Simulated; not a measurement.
# MgS (Fm-3m): V_S, q = +1, part 2 of 2

Wanted: the geometry of V_S at charge +1 in MgS (Fm-3m), and the states that it brings. We take a cell of 54 host atoms with 1 S taken out.

Plane-wave PAW DFT, PBEsol; relaxation and single points of a defect supercell at fixed charge in a uniform background.

So far: Set-up; Relaxation, PBEsol.

## Step 3: Single point

Level of this step: plane-wave PAW DFT, PBEsol; single point of a charged defect supercell on the structure relaxed with PBEsol.

The relaxed structure is kept and the sampling changed to a 2×2×2 shifted mesh. This run also reports how far each state near the gap is spread, and the spin density at the nuclei.

The sampling is now a 2×2×2 shifted mesh.

qp1_M1.point/input.yaml reads:

```yaml
crystal:
  checkpoint: "../qp1_M1.relax.run"
  host: checkpoint
total_charge: 1
basis:
  ecutwfc: 420
  xc_grid: 2
hamiltonian:
  xc: pbesol
kpoints:
  mp_grid: { grid: [2, 2, 2], shift: [0.5, 0.5, 0.5] }
magnetization:
  spin_polarized: true
  initial_magnetization: 1
  spin_locking: { lock_magnetization: hard }
scf:
  occupations: { method: fermi_dirac, width: 0.01 }
  max_iter: 100
output:
  forces: true
  eigenvalues: true
  charged_corrections:
    epsilon: 5.53
    static_epsilon: 14.81
    defect_position: [0.5, 0.5, 0.5]
  eigenstates: { localisation: true }
  populations: true
  efg: {}
checkpoint:
  read: "../qp1_M1.relax.run"
  write: "../qp1_M1.point.run"
  compress: false
  write_wavefunctions: false
  write_every: 100000
```

The run is started by

```sh
$ dft run input.yaml --threads 4 --pin off --max-ram 7536MiB --backend cpu --events-out ev --progress --plain --runs-dir out
```

Numbers of over 12 decimals in the logs are rounded to 6 here.

Log:

```text
[...]
crystal.checkpoint: the structure is that of <dir>, a `relax` run, at its step 4: its result, under pbesol at a charge of 1 e; 53 atoms read, 0 with a starting moment; crystal.structure_sha256 for this input is
[...]
Crystal: 53 atoms, lattice volume = 939.229 Å³
Basis set: ecut = 420 eV, 18197 PW (Γ), exchange–correlation on 150×150×150 points (8 copies of the dense FFT grid, shifted against one another)
Bands: 266, of which v1, the nominal top of the filled ones, is band 213 counted from 1 (212 counted from 0)
Symmetry: 1 space group operations
[...]
k-points: 4 of 8 (time reversal used)
[...]
Starting moments: Σ|m| = 1 μB on 53 of 53 sites; this step starts from the density that it was given
[...]
SCF iter   7: F=-74716.800097 eV  HF=-74716.800097 eV  |F-HF|=1.60e-9  |Δ(HF+E_count)|=   6.49e-9  Δρ=2.75e-7 (↑2.13e-7 ↓2.75e-7)  dr2=4.30e-9  dr2_m=4.72e-11  M=1.000 μB ∫|m|=1.021 μB  ethr=1.29e-11  ⟨swp⟩=3.5  Hψ=4960  notcnv=0
SCF 1 converged in 7 iterations: F = -74716.800097 eV  dr2 = 4.30e-9
[...]
SCF converged after 7 iterations
Stability checked in part: among states of this total moment the steps that led to this state did not find it unstable. No probe was made; neither looks for a lower state of another moment (fixed_total_moment; see scf.lower_state_search)
Magnetization: 1.0000 μB (213.0000 up, 212.0000 down)
Absolute magnetization: 1.0202 μB (∫|ρ↑−ρ↓|, with the PAW one-centre terms)
[...]
Per-site moments (μB) at R_I (Å): [(-3.962766316715837e-5, 1.058975), (0.000120637, 1.066948), (0.00165225, 1.067141), [... 50 left out ...]
Free energy (F): -74716.800097 eV
[...]
Internal energy: -74716.800097 eV  (E = F + TS)
E sigma→0 (E₀):  -74716.800097 eV
Fermi energy:    8.149593 (↑ 8.632346, ↓ 7.296706) eV
[...]
--- Forces (eV/Å), atoms counted from 1 ---
  atom   1  Mg    -0.00280191    -0.00369826     0.00017356
  atom   2  S      0.00454162     0.00155364     0.00051436
  [... 9 atoms left out ...]
  atom  12  S     -0.00249259    -0.00214006    -0.00630850
  [... 3 atoms left out ...]
  atom  16  S      0.00736439     0.00222678    -0.00014590
  [... 11 atoms left out ...]
  atom  28  Mg     0.00021813     0.00473608     0.02592434
  atom  29  S      0.00005946     0.00132021    -0.00287154
  [... 2 atoms left out ...]
  atom  32  Mg    -0.00278583     0.02181789    -0.00180889
  atom  33  S      0.00482988    -0.00176518     0.00214337
  atom  34  Mg    -0.02946936    -0.00891363    -0.00344689
  [... 9 atoms left out ...]
  atom  44  Mg     0.02743644    -0.00203013     0.00033622
  [... 1 atom left out ...]
  atom  46  Mg    -0.00297489    -0.01865760     0.00073567
  [... 3 atoms left out ...]
  atom  50  Mg    -0.00180872     0.00476635    -0.02294031
  [... 3 atoms left out ...]
  max |Σ_I F_I| component: 2.47e-7 eV/Å
--- PAW observables at the nuclei: V_zz in 10²¹ V/m², potentials from the cell's mean, atoms counted from 1 ---
  [... 22 lines on atoms farther from the defect left out ...]
  atom  12  S  V_zz =    +1.414823   η = 0.5187   by run symmetry: allowed
            electrostatic potential = -1633.105932 V   contact ρ = 19697.167381 e/Å³   contact ρ_s (e/Å³): all electrons +0.120913, valence +0.123363
  [... 6 lines on atoms farther from the defect left out ...]
  atom  16  S  V_zz =    +1.430463   η = 0.4980   by run symmetry: allowed
[...]
atom  28  Mg V_zz =    +0.858731   η = 0.0205   by run symmetry: allowed
[...]
atom  29  S  V_zz =    +1.527421   η = 0.3929   by run symmetry: allowed
[...]
atom  32  Mg V_zz =    +0.860972   η = 0.0185   by run symmetry: allowed
[...]
atom  33  S  V_zz =    +1.527177   η = 0.4005   by run symmetry: allowed
[...]
atom  34  Mg V_zz =    +0.843674   η = 0.0213   by run symmetry: allowed
[...]
atom  44  Mg V_zz =    +0.850094   η = 0.0192   by run symmetry: allowed
[...]
atom  46  Mg V_zz =    +0.856348   η = 0.0184   by run symmetry: allowed
[...]
atom  50  Mg V_zz =    +0.849062   η = 0.0315   by run symmetry: allowed
[...]
--- Charged-cell corrections in eV (Makov–Payne, q = +1.000 e, ε = 5.530 of the electrons, 14.810 with the ions) ---
[...]
E_corr1          = +0.383983  (monopole, q²α_M/2εL)
  F Makov-Payne    = n/a  (the rows are of the electrons' constant alone; dft place-levels tells what screens the charge)
[...]
--- Band table (eV; the first three rows and the last of 8) ---
[...]
[... further k-points left out ...]
--- Löwdin populations: 53 sites ---
  site symbol       q [e]    m [muB]
     0     Mg      8.5508     0.0009
     1      S      7.2754     0.0001
  [... 9 atoms left out ...]
    11      S      7.2695     0.0127
  [... 3 atoms left out ...]
    15      S      7.2695     0.0127
  [... 11 atoms left out ...]
    27     Mg      8.6157     0.0652
    28      S      7.2695     0.0119
  [... 2 atoms left out ...]
    31     Mg      8.6162     0.0659
    32      S      7.2695     0.0120
    33     Mg      8.6161     0.0658
  [... 9 atoms left out ...]
    43     Mg      8.6161     0.0657
  [... 1 atom left out ...]
    45     Mg      8.6166     0.0663
  [... 3 atoms left out ...]
    49     Mg      8.6166     0.0664
  [... 3 atoms left out ...]
  spilling = 0.010337 (of n_electrons = 425.000000)
```

It took 2.3 min on 4 threads of Arm Neoverse V2, shared host; peak memory 4.8 GiB.

The column dr2 measures how far the density is from self-consistency, as an energy; F and HF (Harris–Foulkes) agree once it is small.

Under PBEsol at a 2×2×2 shifted mesh the largest force component on this structure is 0.03 eV/Å.

States next to the filling edge at the first k-point, on the run's own zero (eigenstates.tsv). The participation number counts the atoms that a state is spread over, of 53; bands count from 0.

| spin | band | energy (eV) | occupation | participation | largest share on | share |
| --- | --- | --- | --- | --- | --- | --- |
| down | 206 | 5.777 | 1.00 | 23.4 | S8 | 0.08 |
| down | 207 | 5.805 | 1.00 | 29.0 | S39 | 0.05 |
| down | 208 | 5.906 | 1.00 | 30.3 | S2 | 0.05 |
| down | 209 | 5.906 | 1.00 | 30.3 | S2 | 0.05 |
| down | 210 | 6.169 | 1.00 | 29.6 | S4 | 0.05 |
| down | 211 | 6.169 | 1.00 | 29.6 | S49 | 0.05 |
| down | 212 | 8.418 | 0.00 | 15.7 | Mg46 | 0.10 |
| down | 213 | 9.906 | 0.00 | 37.0 | Mg1 | 0.07 |
| down | 214 | 9.927 | 0.00 | 37.8 | Mg42 | 0.05 |
| down | 215 | 9.928 | 0.00 | 37.7 | Mg19 | 0.05 |
| down | 216 | 10.146 | 0.00 | 36.6 | Mg52 | 0.06 |
| up | 207 | 5.799 | 1.00 | 29.1 | S39 | 0.05 |
| up | 208 | 5.899 | 1.00 | 30.4 | S2 | 0.05 |
| up | 209 | 5.899 | 1.00 | 30.4 | S2 | 0.05 |
| up | 210 | 6.163 | 1.00 | 29.3 | S4 | 0.05 |
| up | 211 | 6.164 | 1.00 | 29.3 | S49 | 0.05 |
| up | 212 | 7.549 | 1.00 | 14.2 | Mg46 | 0.10 |
| up | 213 | 9.809 | 0.00 | 33.8 | Mg28 | 0.05 |
| up | 214 | 9.912 | 0.00 | 38.4 | Mg42 | 0.05 |
| up | 215 | 9.912 | 0.00 | 38.4 | Mg11 | 0.05 |
| up | 216 | 10.077 | 0.00 | 34.6 | Mg52 | 0.06 |
| up | 217 | 10.210 | 0.00 | 40.2 | Mg30 | 0.05 |

Under PBEsol at the first k-point of a 2×2×2 shifted mesh, the highest filled state is spin up, spread over 14 of 53 atoms, and the lowest empty one, 0.87 eV above it, is spin down, spread over 16 of 53 atoms.

Valence electrons by atom (Löwdin), nearest atoms first, with the excess over far atoms of the same element, which can also hold differences between inequivalent host sites (the log counts sites from 0):

| atom | distance from the centre (Å) | electrons | excess |
| --- | --- | --- | --- |
| Mg34 | 2.69 | 8.616 | 0.058 |
| Mg46 | 2.69 | 8.617 | 0.058 |
| Mg50 | 2.69 | 8.617 | 0.058 |
| Mg32 | 2.70 | 8.616 | 0.058 |
| Mg28 | 2.70 | 8.616 | 0.058 |
| Mg44 | 2.70 | 8.616 | 0.058 |
| S33 | 3.62 | 7.270 | -0.011 |
| S29 | 3.62 | 7.270 | -0.011 |

The atoms' spheres hold 0.24 of the 1 μB, none over 0.02 μB.

Isotropic hyperfine couplings from the contact spin densities (Fermi contact term with core polarisation, no dipolar part), the largest:

| atom | isotope | distance from the centre (Å) | contact spin density (e/Å³) | A (MHz) |
| --- | --- | --- | --- | --- |
| Mg50 | 25Mg | 2.69 | 0.229 | -9.3 |
| Mg46 | 25Mg | 2.69 | 0.228 | -9.2 |
| Mg32 | 25Mg | 2.70 | 0.225 | -9.1 |
| Mg34 | 25Mg | 2.69 | 0.225 | -9.1 |
| Mg44 | 25Mg | 2.70 | 0.224 | -9.1 |
| Mg28 | 25Mg | 2.70 | 0.222 | -9.0 |
| S33 | 33S | 3.62 | 0.133 | 6.8 |
| S45 | 33S | 3.63 | 0.132 | 6.7 |
| S26 | 33S | 3.63 | 0.132 | 6.7 |
| S29 | 33S | 3.62 | 0.132 | 6.7 |

From the caveats of place-levels on the PBEsol run of this state at a 2×2×2 shifted mesh, each cut to its opening words:

- charge +1 (1 μB): its alignment with the host at atomic sites is doubtful: the cell is too small to show whether the defect's potential has decayed: take a larger one

## Step 4: Results

| Item | Value |
| --- | --- |
| charge | +1 |
| total moment | 1.00 μB, locked in the input |
| energy gained in the first finished relaxation of this state as set up | 0.62 eV, from the randomly displaced start |
| largest displacement from the ideal sites | 0.11 Å |
| atoms nearest to the centre | Mg 2.69, Mg 2.69, Mg 2.69, Mg 2.70, Mg 2.70, Mg 2.70 Å |
| correction by place-levels, image charge and alignment (PBEsol) | -0.08 eV |
| highest filled state at the first k-point | spin up, spread over 14 of 53 atoms |
| lowest empty state at the first k-point | 0.87 eV above it, spin down, spread over 16 of 53 atoms |
| largest contact hyperfine coupling | -9.3 MHz (25Mg, Mg50) |

In words: At charge +1 the cell relaxes by 0.62 eV from its start (a figure that depends in part on that start) in its first finished relaxation; after the last one (PBEsol) atoms stand up to 0.11 Å from the ideal sites; at the first k-point the highest filled state is spread over 14 of 53 atoms and the lowest empty one lies 0.87 eV above it. place-levels (PBEsol) holds charge +1 at 1 μB, and puts (+2/+1) at 1.37 eV and (+1/0) at 1.73 eV above the valence top, with a gap of 2.73 eV. The energy fell by 0.621 eV from the randomly displaced start; against the sites as typed, Mg28 ends farthest off, by 0.11 Å, once the mean shift is taken out. Against a neutral run at the same places, place-levels reads the difference in charge as narrow (0.98 Å where it is widest against the cell, wide from 1.55 Å); the carrier so read can be that of either run. What this leaves open: PBEsol makes the gap too small and tends to spread out bound carriers.

[Logs are printed without paths, hosts, clocks, repeated set-up lines and the standing remarks that a program may print on its own settings, such as how far it seeks lower states.]

[Hosts, paths, dates, database ids (printed as entryN), source tags and the programs' standing remarks are cut or masked in the printed files.]

[A defect's name tells the site on which it was built; relaxed atoms can leave that site.]

[For some hosts the program warned that the k-mesh of the response run may be too coarse for force constants and the static dielectric constant; such warnings are not shown here.]
